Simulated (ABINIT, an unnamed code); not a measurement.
# Do two plane-wave codes agree on CaC2 (C2/c)?, part 2 of 3

Aim: repeat a many-body step on CaC2 (C2/c) in a second program.

ABINIT 10.8.3 and the unnamed code; PBEsol and many-body steps on it, plane waves. Known limits of the many-body steps: not at the basis limit; coarse k mesh.

So far. Step 3 (Screening, 4×4×2 mesh, 135 bands, screening to 141.5 eV): Local fields lower ε∞ by 17 %. On a Γ-centred mesh this coarse the value itself is usually too large, while a short band sum pulls it down. Step 4 (ABINIT, norm-conserving, Godby-Needs plasmon pole): The gap on the mesh goes from 1.89 eV to 3.79 eV, a correction of +1.89 eV.

## 6. ABINIT, norm-conserving, contour deformation

This step: G0W0 on PBEsol, plane waves, norm-conserving pseudopotentials.

The input, run.abi:

```
acell 3*1.0 Angstrom
rprim 
  3.297827767800 -2.081286146600 0.000000000000
  3.297827767800 2.081286146600 0.000000000000
  -2.197991370000 0.000000000000 7.049379776000
ntypat 2
znucl 20 6
natom 6
typat 1 1 2 2 2 2
xred 
  0.174515950000 0.825484050000 0.750000000000
  0.825484050000 0.174515950000 0.250000000000
  0.420705100000 0.139672800000 0.560116910000
  0.860327200000 0.579294900000 0.939883090000
  0.139672800000 0.420705100000 0.060116910000
  0.579294900000 0.860327200000 0.439883090000
pp_dirpath "pseudos"
pseudos "Ca.upf, C.upf"
ecut 37
ngkpt 4 4 2
nshiftk 1
shiftk 0 0 0
kptopt 1
chksymbreak 0
istwfk *1
occopt 1
irdwfk 1
optdriver 4
nband 135
gwcalctyp 2
ecutsigx 37
symsigma 1
nkptgw 3
kptgw 
  -0.2500000000 0.2500000000 0.0000000000
  0.5000000000 0.5000000000 0.0000000000
  0.0000000000 0.0000000000 0.0000000000
bdgw 
  17 20
  17 20
  17 20
ecuteps 5.2
irdscr 1
gwmem 01
indata_prefix "in"
outdata_prefix "out"
tmpdata_prefix "tmp"
```

Started as:

```sh
$ OMP_NUM_THREADS=1 mpirun -n 8 abinit run.abi > log
```

Numbers of over 12 decimals in the logs are rounded to 6 here.

The log of the run:

```text
.Version 10.8.3 of ABINIT. v10.8.2 released Aug 2026.

 Symmetries : space group C2/c (# 15); Bravais mC (1-face-center monocl.)
[... echo of the input left out ...]
== DATASET  1 ==================================================================
-   mpi_nproc: 8, omp_nthreads: 1 (-1 if OMP is not activated)

--- !DatasetInfo
iteration_state: {dtset: 1, }
dimensions: {natom: 6, nkpt: 14, mband: 135, nsppol: 1, nspinor: 1, nspden: 1, mpw: 7050, }
cutoff_energies: {ecut:  37.0, pawecutdg:  -1.0, }
electrons: {nelect:   3.60000000E+01, charge:   0.00000000E+00, occopt:   1.00000000E+00, tsmear:   1.00000000E-02, }

 SIGMA: Calculation of the GW corrections

 Based on a program developped by R.W. Godby, V. Olevano, G. Onida, and L. Reining.
 Incorporated in ABINIT by V. Olevano, G.-M. Rignanese, and M. Torrent.
.Using double precision arithmetic ; gwpc =  8

[... cell and pseudopotentials left out ...]
--------------------------------------------------------------------------------

 ==== K-mesh for the wavefunctions ====
 Number of points in the irreducible wedge :    14
[... list of points left out ...]
 Together with  4 symmetry operations and time-reversal symmetry
 yields    32 points in the full Brillouin Zone.

 ==== Q-mesh for screening function ====
 Number of points in the irreducible wedge :    14
[... list of points left out ...]
 Together with  4 symmetry operations and time-reversal symmetry
 yields    32 points in the full Brillouin Zone.

 vcoul_init : cutoff-mode = AUXILIARY_FUNCTION
 q-points for optical limit:   1
     1)      0.000010    0.000020    0.000030
 setmesh: FFT mesh size selected  =    45x   45x   80
          total number of points  =       162000

 Number of electrons calculated from density =   36.0000; Expected =   36.0000
[...]
number of plane-waves for wavefunctions          7007
 number of bands                                   135
 number of q-points in IBZ                          14
 number of frequencies                              24
 number of real frequencies                         16
 number of imag frequencies                          8

 matrix elements of self-energy operator (all in [eV])

 Perturbative Calculation

--- !SelfEnergy_ee
iteration_state: {dtset: 1, }
kpoint     : [  -0.250,    0.250,    0.000, ]
spin       : 1
KS_gap     :    4.182
QP_gap     :    6.259
Delta_QP_KS:    2.078
data: !SigmaeeData |
     Band     E0 <VxcDFT>   SigX SigC(E0)      Z dSigC/dE  Sig(E)    E-E0       E
       17   2.215 -14.219 -18.194   3.048   0.737  -0.357 -14.902  -0.683   1.532
       17   0.000   0.000   0.000  -0.000   0.000   0.000  -0.000  -0.000  -0.000
       18   2.598 -14.613 -18.591   3.127   0.741  -0.350 -15.244  -0.631   1.967
[...]
--- !SelfEnergy_ee
iteration_state: {dtset: 1, }
kpoint     : [   0.500,    0.500,    0.000, ]
spin       : 1
KS_gap     :    2.592
QP_gap     :    4.555
Delta_QP_KS:    1.963
data: !SigmaeeData |
     Band     E0 <VxcDFT>   SigX SigC(E0)      Z dSigC/dE  Sig(E)    E-E0       E
[...]
--- !SelfEnergy_ee
iteration_state: {dtset: 1, }
kpoint     : [   0.000,    0.000,    0.000, ]
spin       : 1
KS_gap     :    3.505
QP_gap     :    5.663
Delta_QP_KS:    2.158
data: !SigmaeeData |
     Band     E0 <VxcDFT>   SigX SigC(E0)      Z dSigC/dE  Sig(E)    E-E0       E
[...]
20   6.553 -12.815  -7.266  -3.424   0.778  -0.286 -11.162   1.653   8.206
       20   0.000   0.000   0.000   0.000   0.000   0.000   0.000   0.000   0.000

== END DATASET(S) ==============================================================
================================================================================

 -outvars: echo values of variables after computation  --------
           etotal      0.0000000000E+00
            nband         135
             nkpt          14
          spgroup          15
 [... the other variables as echoed above ...]

 Calculation completed.
```

Numbers from this step:

- G0W0 gap on the points computed: 3.728 eV
- starting gap on the mesh: 1.892 eV
- k of the valence top: -0.25, 0.25, 0
- k of the conduction bottom: 0.5, 0.5, 0
- Z at the valence top: 0.741
- Z at the conduction bottom: 0.797
- least direct G0W0 gap on the computed points: 4.555 eV

Against G0W0 in ABINIT (4×4×2 mesh, 135 bands, screening to 141.5 eV, Godby-Needs plasmon pole), the gap moves by −0.059 eV.

## 7. The unnamed code, norm-conserving, Godby-Needs plasmon pole

This step: unnamed code; G0W0 on PBEsol, plane waves, norm-conserving pseudopotentials.

Now the one-shot GW correction: screening in the RPA, then the self-energy of the levels asked for.

The input, input.yaml:

```yaml
crystal:
  lattice:
    - [3.2978277678, -2.0812861466, 0.0]
    - [3.2978277678, 2.0812861466, 0.0]
    - [-2.19799137, 0.0, 7.049379776]
  atoms:
    - { symbol: Ca, position: [0.17451595, 0.82548405, 0.75] }
    - { symbol: Ca, position: [0.82548405, 0.17451595, 0.25] }
    - { symbol: C, position: [0.4207051, 0.1396728, 0.56011691] }
    - { symbol: C, position: [0.8603272, 0.5792949, 0.93988309] }
    - { symbol: C, position: [0.1396728, 0.4207051, 0.06011691] }
    - { symbol: C, position: [0.5792949, 0.8603272, 0.43988309] }
kpoints:
  mp_grid: { grid: [4, 4, 2] }
hamiltonian:
  xc: pbesol
  pseudopotentials: { kind: nc, accuracy: standard }
scf:
  occupations: { method: fixed }
gw:
  n_empty_bands: 117
  ecut_chi: 141.5
  qp_bands: [v2, c2]
  qp_kpoints: [[-0.25, 0.25, 0.0], [0.5, 0.5, 0.0], [0.0, 0.0, 0.0]]
  screening: { model: godby_needs }
  pair_densities: pseudo
  plasmon_pole_fit_frequency: 22.6484
basis:
  ecutwfc: 1006.82
```

Started as:

```sh
$ dft run input.yaml --threads 8 --pin off --max-ram 14745MiB --backend cpu --events-out ev --progress --plain --runs-dir out
```

The log of the run:

```text
Warning: basis.ecutwfc = 1006.82 eV is below the records' recommended 1115.666836 eV, and the density's cutoff is lower with it unless basis.ecutrho_ratio is high enough to keep the records' density cutoff: compare with a run at a higher cutoff
Engine: dft, x86_64-unknown-linux-gnu
Pseudopotentials: kind: nc
Pseudopotential: Ca, nc, valence charge 10, recommended cutoff 925.187132 eV (normal), Ca.nc.paw (PseudoDojo's, or run here from an input of PseudoDojo's; its table is named by hamiltonian.pseudopotentials.accuracy)
Pseudopotential: C, nc, valence charge 4, recommended cutoff 1115.666836 eV (normal), C.nc.paw (PseudoDojo's, or run here from an input of PseudoDojo's; its table is named by hamiltonian.pseudopotentials.accuracy)
Functional definition: PBEsol
  exchange = pbesol_x
  correlation = pbesol_c
Crystal: 6 atoms, lattice volume = 96.770 Å³
Basis set: ecut = 1006.82 eV, 7007 PW (Γ)
Bands: 24, of which v1, the nominal top of the filled ones, is band 18 counted from 1 (17 counted from 0)
Symmetry: 4 space group operations
Space group: C2/c (ITA 15), of the structure as read, at distance tolerance 4.6e-5 Å
k-points: 14 of 32
Non-local potential: Ca, projectors of the file, l = 0: 2, l = 1: 2, l = 2: 2
Non-local potential: C, projectors of the file, l = 0: 2, l = 1: 2
Initial density: superposition of atomic densities (chi_scale 0.1, normalization cell, long waves kept (reshape's long-wave potential 0.00 eV rms))
Initial wavefunctions: pseudopotential atomic-orbital guess
Functional: x = pbesol(κ = 0.804, μ = 0.123457), c = pbesol(β = 0.046)
SCF iter   1: F=—  HF=-2758.549707 eV  |F-HF|=—  |Δ(HF+E_count)|=         —  Δρ=8.60e-2  dr2=6.07e0  ethr=3.10e-3  ⟨swp⟩=8.5  Hψ=1841  notcnv=0  defer=54
preconditioner: auto → Resta (q_TF=auto, 2.314 Å⁻¹)  ε∞=2.9  [insulator: Δε(μ)=2.832 eV  Ē_g=15.617 eV  n_scr=22 (ndim 8)  ℏωp=21.4 eV  f_vac=0.000  ε∞_Penn≈2.9]
SCF iter   2: F=—  HF=-2756.569413 eV  |F-HF|=—  |Δ(HF+E_count)|=    1.98e0  Δρ=3.73e-2  dr2=9.83e-1  ethr=3.10e-3  ⟨swp⟩=4.0  Hψ=917  notcnv=0  defer=55
SCF iter   3: F=—  HF=-2756.216761 eV  |F-HF|=—  |Δ(HF+E_count)|=   3.53e-1  Δρ=8.19e-3  dr2=5.51e-2  ethr=2.73e-3  ⟨swp⟩=3.4  Hψ=517  notcnv=0  defer=55
SCF iter   4: F=—  HF=-2756.213303 eV  |F-HF|=—  |Δ(HF+E_count)|=   3.46e-3  Δρ=1.60e-3  dr2=2.39e-3  ethr=1.53e-4  ⟨swp⟩=4.9  Hψ=740  notcnv=0  defer=56
SCF iter   5: F=—  HF=-2756.214688 eV  |F-HF|=—  |Δ(HF+E_count)|=   1.39e-3  Δρ=3.32e-4  dr2=1.08e-4  ethr=6.65e-6  ⟨swp⟩=2.5  Hψ=462  notcnv=0  defer=56
SCF iter   6: F=—  HF=-2756.214762 eV  |F-HF|=—  |Δ(HF+E_count)|=   7.34e-5  Δρ=9.57e-5  dr2=4.50e-6  ethr=2.99e-7  ⟨swp⟩=2.1  Hψ=532  notcnv=0  defer=56
SCF iter   7: F=—  HF=-2756.214763 eV  |F-HF|=—  |Δ(HF+E_count)|=   1.16e-6  Δρ=1.90e-5  dr2=2.10e-7  ethr=1.25e-8  ⟨swp⟩=2.4  Hψ=592  notcnv=0  defer=56
SCF iter   8: F=-2756.214763 eV  HF=-2756.214763 eV  |F-HF|=2.54e-9  |Δ(HF+E_count)|=   2.16e-7  Δρ=2.97e-6  dr2=6.54e-9  ethr=2.78e-10  ⟨swp⟩=21.1  Hψ=3277  notcnv=0
SCF 1 converged in 8 iterations: F = -2756.214763 eV  dr2 = 6.54e-9
NSCF: frozen V_eff on 14 k-points
G₀W₀ screening: q 1/14
[... further progress lines ...]
NSCF: frozen V_eff on 1 k-points
NSCF: frozen V_eff on 1 k-points
[...]
SCF converged after 8 iterations
Free energy (F): -2756.214763 eV
Harris-Foulkes:  -2756.214763 eV  (|F-HF|=2.54e-9)
Internal energy: -2756.214763 eV  (E = F + TS)
E sigma→0 (E₀):  -2756.214763 eV
Fermi energy:    4.362038 eV
--- Per-component energies (eV) ---
  E_band       = -305.504192
  E_kinetic    = 1152.081414
  E_local      = -2142.190205  (includes V_loc(G=0)·N_el)
  E_nonlocal   = 153.671127
  E_hartree    = 577.510468
  E_xc         = -621.351113
  E_vxc        = -624.086946  (∫ρ·V_xc dr)
  E_ewald      = -1875.936454
  E_smearing   = -0.000000  (= −TS)
  E_closure    = 0.000000  (closes the sum)
  Σ components = -2756.214763   (vs F -2756.214763, Δ=0.00e0)
--- Band table (eV; the first three rows and the last of 14) ---
  k-point 0: bands = [... 14 lower, 3.4539, 3.4948, 3.8182, 3.9594, 7.4629, 8.3162, 8.7325, 9.2929, ... 2 higher]
  k-point 1: bands = [... 14 lower, 3.5491, 3.5491, 4.0271, 4.0271, 8.1190, 8.1190, 8.8746, 8.8746, ... 2 higher]
  k-point 2: bands = [... 14 lower, 3.2014, 3.5460, 3.8474, 4.1858, 8.1184, 8.5090, 9.0273, 9.3381, ... 2 higher]
  k-point 13: bands = [... 14 lower, 3.0281, 3.0281, 3.7757, 3.7757, 7.6277, 7.6277, 9.8976, 9.8976, ... 2 higher]
--- G₀W₀: ω_p = 22.6484 eV, 32 q-points, 117 empty bands' worth ---
  eigenvalues of the whole cell's RPA ε∞ on this k-mesh (on a slab, of 1 + 4πα/V) = 3.5289, 3.8683, 3.9599; static W/v taken at q = 0 is 0.264859
  GN-PPA: 1702762/4379347 pairs with Re ω̃² < 0 across q-mesh
  bands read: the sum over 135 bands ends inside a degenerate multiplet in 3 slots, whose members it reads at an even weight; the widest, k=1: bands 135 to 136 (counted from 1) at 1/2 each
    ik  band        ε_KS         Σx   Σc(E_QP)       V_xc       Z   E_QP_lin       E_QP  E_QP is
     0    17      3.8182   -18.1279     3.4165   -13.9019  0.7752     3.0036     3.0087  root
     0    18      3.9594   -16.8740     2.1262   -13.9434  0.7800     3.1505     3.1550  root
     0    19      7.4629    -6.5431    -3.7288   -11.7180  0.8124     8.9213     8.9090  root
     0    20      8.3162    -7.2660    -3.9078   -12.8153  0.8063     9.9741     9.9577  root
    10    17      3.9792   -18.3589     3.3288   -14.2188  0.7749     3.1632     3.1680  root
    10    18      4.3620   -18.7560     3.3953   -14.6127  0.7743     3.6096     3.6140  root
    10    19      8.5435    -6.8364    -3.9465   -12.2269  0.8050    10.0013     9.9874  root
    10    20      8.9318    -6.7829    -4.1074   -12.3449  0.8037    10.4008    10.3865  root
    12    17      3.5648   -18.5482     3.6489   -14.0416  0.7721     2.7005     2.7071  root
    12    18      3.6622   -18.2889     3.5582   -13.8288  0.7745     2.7536     2.7603  root
    12    19      6.2534    -6.0834    -3.3574   -10.6081  0.8187     7.4278     7.4207  root
    12    20      9.5147    -6.9347    -4.0912   -12.4693  0.7989    10.9736    10.9582  root
```

Wall time 8.1 s (8 threads); peak memory 1.3 GiB.

This step gave:

```yaml
g0w0_gap_on_the_points_computed: 3.807 eV
starting_gap_on_the_mesh: 1.891 eV
z_at_the_valence_top: 0.7743
z_at_the_conduction_bottom: 0.8187
k_of_the_valence_top: 0.25, -0.25, 0
k_of_the_conduction_bottom: -0.5, -0.5, 0
gap_by_the_linearised_equation: 3.818 eV
```

Against G0W0 in ABINIT (4×4×2 mesh, 135 bands, screening to 141.5 eV, Godby-Needs plasmon pole), the gap moves by +0.020 eV.

[end of part 2 of 3]

[Paths, hosts, dates, memory and timing lines, banners, echoed tables and standing remarks are left out of the program output.]

[Logs are printed without paths, hosts, clocks, repeated set-up lines and the standing remarks that a program may print on its own settings, such as how far it seeks lower states.]

[Runs of the session that timed out or met a known fault of the program may be left out.]

[Hosts, paths, dates, database ids (printed as entryN), source tags and the programs' standing remarks are cut or masked in the printed files.]

[G0W0 gaps are taken among the corrected bands and points alone; a level outside them can change the order at an edge.]

[Where the unnamed code stands beside ABINIT at settings called matched, ABINIT's density can come from a denser mesh and the files from another edition; pairs whose starting gaps differed by over 0.03 eV were left out, so agreement reads better than it is.]
